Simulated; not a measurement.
# Al_N (−2) in a 54-atom cell of AlN (F-43m)

One charge state (−2) of a antisite in AlN (F-43m), run in a cell of 54 host atoms with 1 N taken out and 1 Al put in.

Main program and level: unnamed code; plane-wave PAW DFT, r2SCAN; relaxation and single points of a defect supercell at fixed charge in a uniform background.

### 1. Set-up

The cell holds 54 atoms: 28 Al and 26 N. Cell: a = 9.270 Å, b = 9.270 Å, c = 9.270 Å, α = 60.0°, β = 60.0°, γ = 60.0°. It derives from AlN (space group F-43m). Nearest the centre at fractional (0.417, 0.417, 0.417): Al28 at 0.00 Å, Al27 at 1.89 Å, Al45 at 1.89 Å, Al33 at 1.89 Å, Al29 at 1.89 Å, N40 at 3.09 Å, N44 at 3.09 Å, N34 at 3.09 Å. The cell carries charge −2.

Structure file:

```xyz
54
Lattice="0.0000 6.5546 6.5546 6.5546 0.0000 6.5546 6.5546 6.5546 0.0000" Properties=species:S:1:pos:R:3 pbc="T T T"
Al    0.0000    0.0000    0.0000
N     1.0924    1.0924    1.0924
Al    2.1849    2.1849    0.0000
N     3.2773    3.2773    1.0924
Al    4.3698    4.3698    0.0000
N     5.4622    5.4622    1.0924
Al    2.1849    0.0000    2.1849
N     3.2773    1.0924    3.2773
Al    4.3698    2.1849    2.1849
N     5.4622    3.2773    3.2773
Al    6.5546    4.3698    2.1849
N     7.6471    5.4622    3.2773
Al    4.3698    0.0000    4.3698
N     5.4622    1.0924    5.4622
Al    6.5546    2.1849    4.3698
N     7.6471    3.2773    5.4622
Al    8.7395    4.3698    4.3698
N     9.8320    5.4622    5.4622
Al    0.0000    2.1849    2.1849
N     1.0924    3.2773    3.2773
Al    2.1849    4.3698    2.1849
N     3.2773    5.4622    3.2773
Al    4.3698    6.5546    2.1849
N     5.4622    7.6471    3.2773
Al    2.1849    2.1849    4.3698
N     3.2773    3.2773    5.4622
Al    4.3698    4.3698    4.3698
Al    5.4622    5.4622    5.4622
Al    6.5546    6.5546    4.3698
N     7.6471    7.6471    5.4622
Al    4.3698    2.1849    6.5546
N     5.4622    3.2773    7.6471
Al    6.5546    4.3698    6.5546
N     7.6471    5.4622    7.6471
Al    8.7395    6.5546    6.5546
N     9.8320    7.6471    7.6471
Al    0.0000    4.3698    4.3698
N     1.0924    5.4622    5.4622
Al    2.1849    6.5546    4.3698
N     3.2773    7.6471    5.4622
Al    4.3698    8.7395    4.3698
N     5.4622    9.8320    5.4622
Al    2.1849    4.3698    6.5546
N     3.2773    5.4622    7.6471
Al    4.3698    6.5546    6.5546
N     5.4622    7.6471    7.6471
Al    6.5546    8.7395    6.5546
N     7.6471    9.8320    7.6471
Al    4.3698    4.3698    8.7395
N     5.4622    5.4622    9.8320
Al    6.5546    6.5546    8.7395
N     7.6471    7.6471    9.8320
Al    8.7395    8.7395    8.7395
N     9.8320    9.8320    9.8320
```

Known beforehand: the electronic dielectric constant, 4.64, and the static one, 8.52, computed on the host (DFPT, PBEsol, on the r2SCAN cell), and a cell off the functional's own equilibrium shifts the ionic part.

The cell's shortest repeat is 9.3 Å.

The run is spin-polarised, with the moment locked to 2 μB.

### 2. Relaxation, r2SCAN

Each atom starts 0.05 Å or so off its site in a random direction: a symmetric start keeps its symmetry, and would miss off-centre moves and Jahn–Teller distortions. Forces are taken at one point at (¼, ¼, ¼). The cell holds 2 electrons more than the neutral one, with a uniform background that keeps it neutral on the whole. The moment is locked at 2 μB to get this spin state; other moments, where tried, are runs of their own.

Input file qm2_M2.relax/input.yaml:

```yaml
crystal:
  lattice:
    - [0.0, 2.18487925, 2.18487925]
    - [2.18487925, 0.0, 2.18487925]
    - [2.18487925, 2.18487925, 0.0]
  atoms:
    - { symbol: Al, position: [0.0, 0.0, 0.0] }
    - { symbol: "N", position: [0.25, 0.25, 0.25] }
  supercell: [3, 3, 3]
  defects: [{ substitution: { at: 27, symbol: Al } }]
total_charge: -2
basis:
  ecutwfc: 500
  xc_grid: 2
hamiltonian:
  xc: r2scan
kpoints:
  mp_grid: { grid: [1, 1, 1], shift: [0.25, 0.25, 0.25] }
magnetization:
  spin_polarized: true
  initial_magnetization: 2
  spin_locking: { lock_magnetization: hard }
scf:
  occupations: { method: fixed }
  max_iter: 80
output:
  forces: true
  charged_corrections: { epsilon: 4.64, static_epsilon: 8.52 }
relax:
  f_tol: 0.02
  max_steps: 80
  random_displacement: { amplitude: 0.05, seed: 9926 }
checkpoint:
  write: "../qm2_M2.relax.run"
  compress: false
  write_wavefunctions: true
  write_every: 100000
```

Started as:

```console
$ dft run input.yaml --threads 4 --pin off --max-ram 7536MiB --backend cpu --events-out ev --progress --plain --runs-dir out
```

Numbers of over 12 decimals in the logs are rounded to 6 here.

What it wrote:

```text
[... repeated set-up lines and file paths are left out, and long positions are rounded to six places ...]
Warning: This run holds its total moment fixed (magnetization.spin_locking.lock_magnetization: hard) and mixes its density by anderson or broyden (scf.mixing.algorithm, typed or taken by auto). [...]
Engine: dft, aarch64-unknown-linux-gnu
Pseudopotentials: kind: paw
Pseudopotential: Al, paw, valence charge 3, recommended cutoff 500 eV (meta_gga), Al.paw
Pseudopotential: N, paw, valence charge 5, recommended cutoff 500 eV (meta_gga), N.paw
Functional definition: r2SCAN
  parameter k0 = 0.174
  parameter k1 = 0.065
  parameter a1 = 4.9479
  exchange = r2scan_x(k0 = k0, k1 = k1, a1 = a1)
  correlation = r2scan_c
Crystal: 54 atoms, lattice volume = 563.217 Å³
Basis set: ecut = 500 eV, 14331 PW (Γ), exchange–correlation on 144×144×144 points (8 copies of the dense FFT grid, shifted against one another)
Bands: 163, of which v1, the nominal top of the filled ones, is band 108 counted from 1 (107 counted from 0)
Symmetry: 1 space group operations
k-points: 1
Non-local potential: Al, projectors of the file, l = 0: 2, l = 1: 2, l = 2: 1
Non-local potential: N, projectors of the file, l = 0: 2, l = 1: 2, l = 2: 1
PAW form: soft (Blöchl's): semilocal exchange-correlation on the pseudo side does not see the compensation charge
PAW frozen core: Al, regenerated for the run's functional (the file was generated under x = pbe(κ = 0.804, μ = 0.219515), c = pbe(β = 0.066725))
PAW frozen core: N, regenerated for the run's functional (the file was generated under x = pbe(κ = 0.804, μ = 0.219515), c = pbe(β = 0.066725))
PAW one-centre angular grid: Al, 302 points (default); XC on 160 Gauss nodes
PAW one-centre angular grid: N, 302 points (default); XC on 160 Gauss nodes
Initial density: superposition of atomic densities (chi_scale 0.1, normalization cell, long waves kept (reshape's long-wave potential 0.31 eV rms))
Starting moments: Σ|m| = 2 μB on 54 of 54 sites
Initial wavefunctions: pseudopotential atomic-orbital guess
Functional: x = r2scan, c = r2scan; τ floored in thin density (d = 2e-4 eV/Å³)
SCF iter   1: F=—  HF=-25202.870388 eV  |F-HF|=—  |Δ(HF+E_count)|=         —  Δρ=6.11e-2 (↑6.11e-2 ↓6.08e-2)  dr2=1.15e2  dr2_τ=3.38e0  dr2_m=1.68e-1  M=2.000 μB ∫|m|=2.006 μB  β_m=1.20  ethr=3.10e-3  ⟨swp⟩=5.0  Hψ=1086  notcnv=0  defer=104
preconditioner: auto → Resta (q_TF=auto, 2.326 Å⁻¹)  ε∞=3.4  [insulator: Δε(μ)=0.065 eV  Ē_g=14.929 eV  n_scr=112 (ndim 8)  ℏωp=23.0 eV  f_vac=0.000  ε∞_Penn≈3.4]
spin=Collinear: Resta preconditioning applied to the charge; magnetization (m = ρ↑ − ρ↓) channel mixes plain (no charge-response kernel on spin).
SCF iter   2: F=—  HF=-25183.043325 eV  |F-HF|=—  |Δ(HF+E_count)|=    1.98e1  Δρ=3.38e-2 (↑3.35e-2 ↓3.38e-2)  dr2=3.70e1  dr2_τ=2.38e-1  dr2_m=1.16e-2  M=2.000 μB ∫|m|=2.121 μB  β_m=1.20  ethr=3.10e-3  ⟨swp⟩=3.0  Hψ=572  notcnv=0  defer=105  κ⁻¹=1.0e0(r=1)
SCF iter   3: F=—  HF=-25178.290578 eV  |F-HF|=—  |Δ(HF+E_count)|=    4.75e0  Δρ=1.69e-2 (↑1.67e-2 ↓1.69e-2)  dr2=4.50e0  dr2_τ=4.47e-2  dr2_m=8.10e-3  M=2.000 μB ∫|m|=2.261 μB  β_m=1.20  ethr=3.10e-3  ⟨swp⟩=3.0  Hψ=570  notcnv=0  defer=105  κ⁻¹=7.9e-2(r=2)
SCF iter   4: F=—  HF=-25178.771304 eV  |F-HF|=—  |Δ(HF+E_count)|=   4.81e-1  Δρ=1.09e-2 (↑1.09e-2 ↓1.08e-2)  dr2=1.37e0  dr2_τ=2.04e-2  dr2_m=3.77e-3  M=2.000 μB ∫|m|=2.243 μB  β_m=1.20  ethr=2.08e-3  ⟨swp⟩=2.0  Hψ=433  notcnv=0  defer=104  κ⁻¹=9.2e-3(r=3)
SCF iter   5: F=—  HF=-25178.905411 eV  |F-HF|=—  |Δ(HF+E_count)|=   1.34e-1  Δρ=3.27e-3 (↑3.27e-3 ↓3.17e-3)  dr2=2.06e-1  dr2_τ=1.84e-3  dr2_m=1.87e-3  M=2.000 μB ∫|m|=2.213 μB  β_m=1.20  ethr=6.35e-4  ⟨swp⟩=3.0  Hψ=398  notcnv=0  defer=105  κ⁻¹=8.6e-4(r=4)
SCF iter   6: F=—  HF=-25178.932572 eV  |F-HF|=—  |Δ(HF+E_count)|=   2.72e-2  Δρ=1.28e-3 (↑1.28e-3 ↓1.28e-3)  dr2=4.35e-2  dr2_τ=2.21e-4  dr2_m=6.64e-4  M=2.000 μB ∫|m|=2.195 μB  β_m=1.20  ethr=9.55e-5  ⟨swp⟩=2.5  Hψ=511  notcnv=0  defer=106  κ⁻¹=3.4e-4(r=5)
SCF iter   7: F=—  HF=-25178.939012 eV  |F-HF|=—  |Δ(HF+E_count)|=   6.44e-3  Δρ=6.41e-4 (↑5.79e-4 ↓6.41e-4)  dr2=8.53e-3  dr2_τ=4.85e-5  dr2_m=2.08e-4  M=2.000 μB ∫|m|=2.186 μB  β_m=1.20  ethr=2.01e-5  ⟨swp⟩=3.0  Hψ=396  notcnv=0  defer=106  κ⁻¹=1.4e-4(r=6)
SCF iter   8: F=—  HF=-25178.941941 eV  |F-HF|=—  |Δ(HF+E_count)|=   2.93e-3  Δρ=3.61e-4 (↑3.21e-4 ↓3.61e-4)  dr2=2.84e-3  dr2_τ=1.47e-5  dr2_m=4.52e-5  M=2.000 μB ∫|m|=2.183 μB  β_m=1.20  ethr=3.95e-6  ⟨swp⟩=2.5  Hψ=444  notcnv=0  defer=106  κ⁻¹=2.3e-5(r=7)
SCF iter   9: F=—  HF=-25178.942822 eV  |F-HF|=—  |Δ(HF+E_count)|=   8.81e-4  Δρ=1.97e-4 (↑1.80e-4 ↓1.97e-4)  dr2=8.19e-4  dr2_τ=4.40e-6  dr2_m=7.20e-6  M=2.000 μB ∫|m|=2.182 μB  β_m=1.20  ethr=1.32e-6  ⟨swp⟩=2.0  Hψ=445  notcnv=0  defer=106  κ⁻¹=4.7e-6(r=8)
SCF iter  10: F=—  HF=-25178.942979 eV  |F-HF|=—  |Δ(HF+E_count)|=   1.57e-4  Δρ=8.20e-5 (↑8.20e-5 ↓7.96e-5)  dr2=1.21e-4  dr2_τ=7.80e-7  dr2_m=5.00e-6  M=2.000 μB ∫|m|=2.181 μB  β_m=1.20  ethr=3.79e-7  ⟨swp⟩=2.0  Hψ=393  notcnv=0  defer=106  κ⁻¹=3.7e-6(r=8)
SCF iter  11: F=—  HF=-25178.943056 eV  |F-HF|=—  |Δ(HF+E_count)|=   7.66e-5  Δρ=3.67e-5 (↑3.67e-5 ↓3.07e-5)  dr2=2.46e-5  dr2_τ=1.28e-7  dr2_m=1.33e-6  M=2.000 μB ∫|m|=2.181 μB  β_m=1.20  ethr=5.60e-8  ⟨swp⟩=2.0  Hψ=389  notcnv=0  defer=106  κ⁻¹=5.9e-6(r=8)
SCF iter  12: F=—  HF=-25178.943076 eV  |F-HF|=—  |Δ(HF+E_count)|=   2.03e-5  Δρ=2.30e-5 (↑2.30e-5 ↓1.81e-5)  dr2=9.72e-6  dr2_τ=6.43e-8  dr2_m=4.78e-7  M=2.000 μB ∫|m|=2.181 μB  β_m=1.20  ethr=4.63e-9  ⟨swp⟩=4.0  Hψ=930  notcnv=0  κ⁻¹=3.4e-6(r=8)
SCF iter  13: F=—  HF=-25178.943082 eV  |F-HF|=—  |Δ(HF+E_count)|=   6.36e-6  Δρ=1.20e-5 (↑1.20e-5 ↓1.10e-5)  dr2=2.17e-6  dr2_τ=2.94e-8  dr2_m=7.68e-8  M=2.000 μB ∫|m|=2.181 μB  β_m=1.20  ethr=4.50e-9  ⟨swp⟩=4.0  Hψ=771  notcnv=0  κ⁻¹=5.9e-6(r=8)
SCF iter  14: F=-25178.943083 eV  HF=-25178.943083 eV  |F-HF|=9.66e-8  |Δ(HF+E_count)|=   8.99e-7  Δρ=7.00e-6 (↑7.00e-6 ↓6.95e-6)  dr2=7.01e-7  dr2_τ=9.36e-9  dr2_m=8.33e-9  M=2.000 μB ∫|m|=2.181 μB  ethr=1.00e-9  ⟨swp⟩=3.0  Hψ=714  notcnv=0
SCF 1 converged in 14 iterations: F = -25178.943083 eV  dr2 = 7.01e-7
  greatest PAW one-centre occupation: 0.800 electrons in one spin orbital (limit 2), on the N atom at site 45 (counted from 0), in its partial waves of l = 0
relax step   1: F+E_penalty+E_count = -25178.94308347 eV  Δ(F+E_penalty+E_count) = +0.000e0 eV  max|allowed force component| = 7.203e0 eV/Å  Δτ_max = 0.0000 Å  (14 SCF iters, dr2 threshold 1.00e-5 eV, accepted)
[... the SCF cycles and remarks between the steps are left out from here to the last step ...]
[...]
SCF iter   1: F=—  HF=-25186.712035 eV  |F-HF|=—  |Δ(HF+E_count)|=         —  Δρ=1.03e-4 (↑9.62e-5 ↓1.03e-4)  dr2=2.57e-4  dr2_τ=1.20e-4  dr2_m=2.80e-6  M=2.000 μB ∫|m|=2.316 μB  β_m=1.20  ethr=1.36e-6  ⟨swp⟩=4.0  Hψ=644  notcnv=0  defer=106
SCF iter   2: F=—  HF=-25186.712026 eV  |F-HF|=—  |Δ(HF+E_count)|=   9.63e-6  Δρ=7.63e-5 (↑6.92e-5 ↓7.63e-5)  dr2=1.35e-4  dr2_τ=4.09e-7  dr2_m=5.98e-7  M=2.000 μB ∫|m|=2.316 μB  β_m=1.20  ethr=1.19e-7  ⟨swp⟩=2.0  Hψ=426  notcnv=0  defer=100  κ⁻¹=1.0e0(r=1)
SCF iter   3: F=—  HF=-25186.712023 eV  |F-HF|=—  |Δ(HF+E_count)|=   2.81e-6  Δρ=3.91e-5 (↑3.72e-5 ↓3.91e-5)  dr2=3.41e-5  dr2_τ=1.22e-7  dr2_m=6.73e-8  M=2.000 μB ∫|m|=2.316 μB  β_m=1.20  ethr=6.25e-8  ⟨swp⟩=2.0  Hψ=389  notcnv=0  defer=100  κ⁻¹=2.2e-1(r=2)
SCF iter   4: F=—  HF=-25186.711783 eV  |F-HF|=—  |Δ(HF+E_count)|=   2.40e-4  Δρ=1.72e-5 (↑1.72e-5 ↓1.58e-5)  dr2=6.47e-6  dr2_τ=3.02e-8  dr2_m=4.70e-8  M=2.000 μB ∫|m|=2.316 μB  β_m=1.20  ethr=1.58e-8  ⟨swp⟩=2.0  Hψ=389  notcnv=0  defer=100  κ⁻¹=1.2e-2(r=3)
SCF iter   5: F=—  HF=-25186.711783 eV  |F-HF|=—  |Δ(HF+E_count)|=   3.42e-7  Δρ=6.52e-6 (↑6.00e-6 ↓6.52e-6)  dr2=9.74e-7  dr2_τ=4.45e-9  dr2_m=1.17e-8  M=2.000 μB ∫|m|=2.316 μB  β_m=1.20  ethr=3.00e-9  ⟨swp⟩=2.0  Hψ=390  notcnv=0  defer=100  κ⁻¹=9.9e-4(r=4)
SCF iter   6: F=—  HF=-25186.711783 eV  |F-HF|=—  |Δ(HF+E_count)|=   1.11e-7  Δρ=3.31e-6 (↑3.07e-6 ↓3.31e-6)  dr2=2.33e-7  dr2_τ=9.50e-10  dr2_m=3.40e-9  M=2.000 μB ∫|m|=2.316 μB  β_m=1.20  ethr=4.51e-10  ⟨swp⟩=2.0  Hψ=390  notcnv=0  defer=100  κ⁻¹=4.6e-4(r=5)
SCF iter   7: F=-25186.711783 eV  HF=-25186.711783 eV  |F-HF|=5.58e-9  |Δ(HF+E_count)|=   4.26e-8  Δρ=1.60e-6 (↑1.60e-6 ↓1.56e-6)  dr2=5.69e-8  dr2_τ=2.58e-10  dr2_m=6.53e-10  M=2.000 μB ∫|m|=2.316 μB  ethr=4.63e-11  ⟨swp⟩=4.0  Hψ=756  notcnv=0
SCF 10 converged in 7 iterations: F = -25186.711783 eV  dr2 = 5.69e-8
relax step  10: F+E_penalty+E_count = -25186.71178345 eV  Δ(F+E_penalty+E_count) = -3.331e-4 eV  max|allowed force component| = 1.382e-2 eV/Å  Δτ_max = 0.0039 Å  (7 SCF iters, accepted)
NSCF: frozen V_eff on 1 k-points
the band table was solved once a step of the walk had ended and its energy, with any forces and stress, was formed, with the checks that follow a solve (1886 applications of the Hamiltonian). They found nothing against the state; [...]
iter 1 solved again at ethr=2.63e-11 eV; its pass at ethr=3.10e-3 eV (dr2=5.69e-8 eV) is discarded
SCF iter   1: F=—  HF=-25186.711783 eV  |F-HF|=—  |Δ(HF+E_count)|=         —  Δρ=1.60e-6 (↑1.60e-6 ↓1.56e-6)  dr2=5.69e-8  dr2_τ=2.58e-10  dr2_m=6.52e-10  M=2.000 μB ∫|m|=2.316 μB  β_m=1.20  ethr=2.63e-11  ⟨swp⟩=1.0  Hψ=910  notcnv=0
SCF iter   2: F=-25186.711783 eV  HF=-25186.711783 eV  |F-HF|=5.49e-9  |Δ(HF+E_count)|=   8.53e-9  Δρ=1.13e-6 (↑1.13e-6 ↓1.11e-6)  dr2=2.93e-8  dr2_τ=1.04e-10  dr2_m=7.95e-11  M=2.000 μB ∫|m|=2.316 μB  ethr=2.63e-11  ⟨swp⟩=3.0  Hψ=634  notcnv=0
SCF 11 converged in 2 iterations: F = -25186.711783 eV  dr2 = 2.93e-8
NSCF: frozen V_eff on 1 k-points
the band table was solved once a step of the walk had ended and its energy, with any forces and stress, was formed, with the checks that follow a solve (1276 applications of the Hamiltonian). They found nothing against the state; [...]
SCF converged after 2 iterations
Stability not checked: this state was not tested for a lower state beside it, because the mixer in use, unlike msr1, does not test its closes by its own steps (another_mixer; see scf.mixing.algorithm and scf.lower_state_search)
Magnetization: 2.0000 μB (109.0000 up, 107.0000 down)
Absolute magnetization: 2.3335 μB (∫|ρ↑−ρ↓|, with the PAW one-centre terms)
Spin contamination: 0.0242 ħ² per cell (⟨S²⟩ above its minimum at these occupations)
Per-site moments (μB) at R_I (Å): [(0.00124334, 0.773285), (0.029635, 0.767140), (0.00787259, 0.764145), [... 51 left out ...]
Free energy (F): -25186.711783 eV
Harris-Foulkes:  -25186.711783 eV  (|F-HF|=5.49e-9)
Internal energy: -25186.711783 eV  (E = F + TS)
E sigma→0 (E₀):  -25186.711783 eV
Fermi energy:    10.424580 (↑ 10.333428, ↓ 10.424580) eV
--- Per-component energies (eV) ---
  E_band       = 366.786238
  E_kinetic    = 4295.162282
  E_local      = -5989.671735  (includes V_loc(G=0)·N_el)
  E_nonlocal   = 1447.350499
  E_hartree    = 2136.108700
  E_xc         = -2672.918269
  E_vxc        = -3200.494209  (∫ρ·V_xc dr)
  E_paw        = -16619.818549  (= ΣΔE_a)
  E_vpaw       = -628.262343  (= ΣTr[D̂ρ^β])
  E_aug_tail   = 0.000445  (compensation charges beyond the density's cutoff)
  E_vtau       = 170.483820  (kinetic-family band-sum trace: ∫τ·v_τ [+ j·A + Jᵃ·Aᵃ] dr)
  E_ewald      = -7780.473452
  E_core_change = -2.451705  (= ΣΔE_core)
  E_smearing   = -0.000000  (= −TS)
  E_closure    = 0.000000  (closes the sum)
  E_deformation_potential = -34.891898  (in the stress; not in F)
  Σ components = -25186.711783   (vs F -25186.711783, Δ=0.00e0)
--- Forces (eV/Å), atoms counted from 1 ---
  atom   1  Al     0.00265606    -0.00405411    -0.00160555
  atom   2  N      0.00162566     0.00030733    -0.00298662
  [... 7 atoms left out ...]
  atom  10  N     -0.00077708    -0.00040231    -0.00100327
  [... 11 atoms left out ...]
  atom  22  N      0.00586079    -0.00109962     0.00228799
  [... 4 atoms left out ...]
  atom  27  Al    -0.01248857     0.00913239     0.00197104
  atom  28  Al     0.00307550    -0.00976583     0.00730325
  atom  29  Al     0.00765077     0.00006598     0.00198190
  atom  30  N     -0.00321671     0.00668675    -0.00161502
  [... 1 atom left out ...]
  atom  32  N     -0.00409458    -0.00517848     0.00543927
  atom  33  Al     0.00283166     0.00863282     0.00257380
  atom  34  N      0.00500912     0.00205125     0.00729678
  [... 10 atoms left out ...]
  atom  45  Al    -0.00842834     0.00197384    -0.00816264
  [... 9 atoms left out ...]
  max |Σ_I F_I| component: 7.19e-2 eV/Å
--- Charged-cell corrections in eV (Makov–Payne, q = -2.000 e, ε = 8.520) ---
  F (periodic)     = -25186.711783  (uncorrected; the corrections below are reported, never added to it)
  E_corr1          = +1.182197  (monopole, q²α_M/2εL)
  F Makov-Payne    = -25185.529587  (F + E_corr1; no measured alignment; for a localised charge, not one spread in a band: unchecked)
  no potential alignment in this run, which stands beside a crystal: run the host's input off dft write-host-input, and read the two finished runs by dft place-levels (neither reads a slab, a wire or a sheet, whose cell leaves a vacuum)
--- Band table (eV) ---
  k-point 0 ↑: bands = ["-8.9702", "-8.2305", "-7.8524", "-7.8433", [... 155 left out ...] "18.4362", "18.4876", "18.6237", "18.7287"]
  k-point 0 ↓: bands = ["-8.9335", "-8.1915", "-7.8140", "-7.7976", [... 155 left out ...] "18.5489", "18.6103", "18.7268", "18.8888"]
--- Relaxed structure (10 steps of the walk, 9 accepted, 0 SCFs on fresh bases) ---
  F+E_penalty+E_count = -25186.71178345 eV   max|allowed force component| = 1.382e-2 eV/Å
  atoms:
    - { symbol: Al, position: [-0.000200, 0.000293, 0.000109] }
    - { symbol: N, position: [0.086274, 0.080763, 0.080814] }
    [... 7 atoms left out ...]
    - { symbol: N, position: [0.068639, 0.417831, 0.417544] }
    [... 11 atoms left out ...]
    - { symbol: N, position: [0.415526, 0.075580, 0.416206] }
    [... 4 atoms left out ...]
    - { symbol: Al, position: [0.314183, 0.325260, 0.325177] }
    - { symbol: Al, position: [0.433981, 0.410092, 0.412042] }
    - { symbol: Al, position: [0.322050, 0.318072, 0.703641] }
    - { symbol: N, position: [0.414131, 0.418443, 0.761323] }
    [... 1 atom left out ...]
    - { symbol: N, position: [0.415795, 0.762104, 0.072144] }
    - { symbol: Al, position: [0.322479, 0.702232, 0.318653] }
    - { symbol: N, position: [0.414232, 0.760894, 0.418359] }
    [... 10 atoms left out ...]
    - { symbol: Al, position: [0.732574, 0.314851, 0.314076] }
    [... 9 atoms left out ...]
```

It took 3.4 min on 4 threads of Arm Neoverse V1, shared host; peak memory 1.8 GiB; 13 min of CPU time.

The steps of the relaxation:

| step | energy less that of the first step (eV) | largest force component (eV/Å) |
| --- | --- | --- |
| 1 | 0.0000 | 7.2032 |
| 2 | -5.6481 | 2.9020 |
| 3 | -7.4911 | 0.6678 |
| 4 | -7.7097 | 0.5398 |
| 5 | -7.7519 | 0.1811 |
| 6 | -7.7628 | 0.0776 |
| 7 | -7.6928 | 0.5164 |
| 8 | -7.7672 | 0.0493 |
| 9 | -7.7684 | 0.0249 |
| 10 | -7.7687 | 0.0138 |

Relaxation step 7 was tried and not accepted.

The atoms that moved most (Å, from the sites as typed, ahead of the random displacement, the mean shift of all atoms taken out):

| atom | dx | dy | dz | length |
| --- | --- | --- | --- | --- |
| Al45 | -0.259 | 0.305 | 0.310 | 0.506 |
| Al27 | -0.118 | -0.180 | -0.179 | 0.280 |
| Al29 | 0.131 | 0.168 | -0.175 | 0.275 |
| Al33 | 0.125 | -0.168 | 0.161 | 0.264 |
| N46 | 0.079 | 0.079 | 0.080 | 0.138 |
| Al28 | -0.085 | 0.082 | 0.070 | 0.137 |
| N10 | 0.002 | -0.091 | -0.089 | 0.128 |
| N24 | -0.005 | 0.079 | -0.085 | 0.116 |

The largest force component ends at 0.0138 eV/Å, within the tolerance of 0.02 eV/Å. The energy fell by 7.77 eV, counted from the randomly displaced start.

Neighbours of Al28 at the end:

| atom | distance (Å) |
| --- | --- |
| Al29 | 2.210 |
| Al27 | 2.214 |
| Al33 | 2.214 |
| Al45 | 2.260 |
| N40 | 3.050 |
| N44 | 3.062 |
| N46 | 3.099 |
| N22 | 3.170 |
| N26 | 3.177 |
| N30 | 3.188 |
| N34 | 3.193 |
| N24 | 3.199 |
| N32 | 3.210 |

(Part 1 of 2 ends here.)

[Logs are printed without paths, hosts, clocks, repeated set-up lines and the standing remarks that a program may print on its own settings, such as how far it seeks lower states.]

[Hosts, paths, dates, database ids (printed as entryN), source tags and the programs' standing remarks are cut or masked in the printed files.]

[A defect's name tells the site on which it was built; relaxed atoms can leave that site.]

[For some hosts the program warned that the k-mesh of the response run may be too coarse for force constants and the static dielectric constant; such warnings are not shown here.]
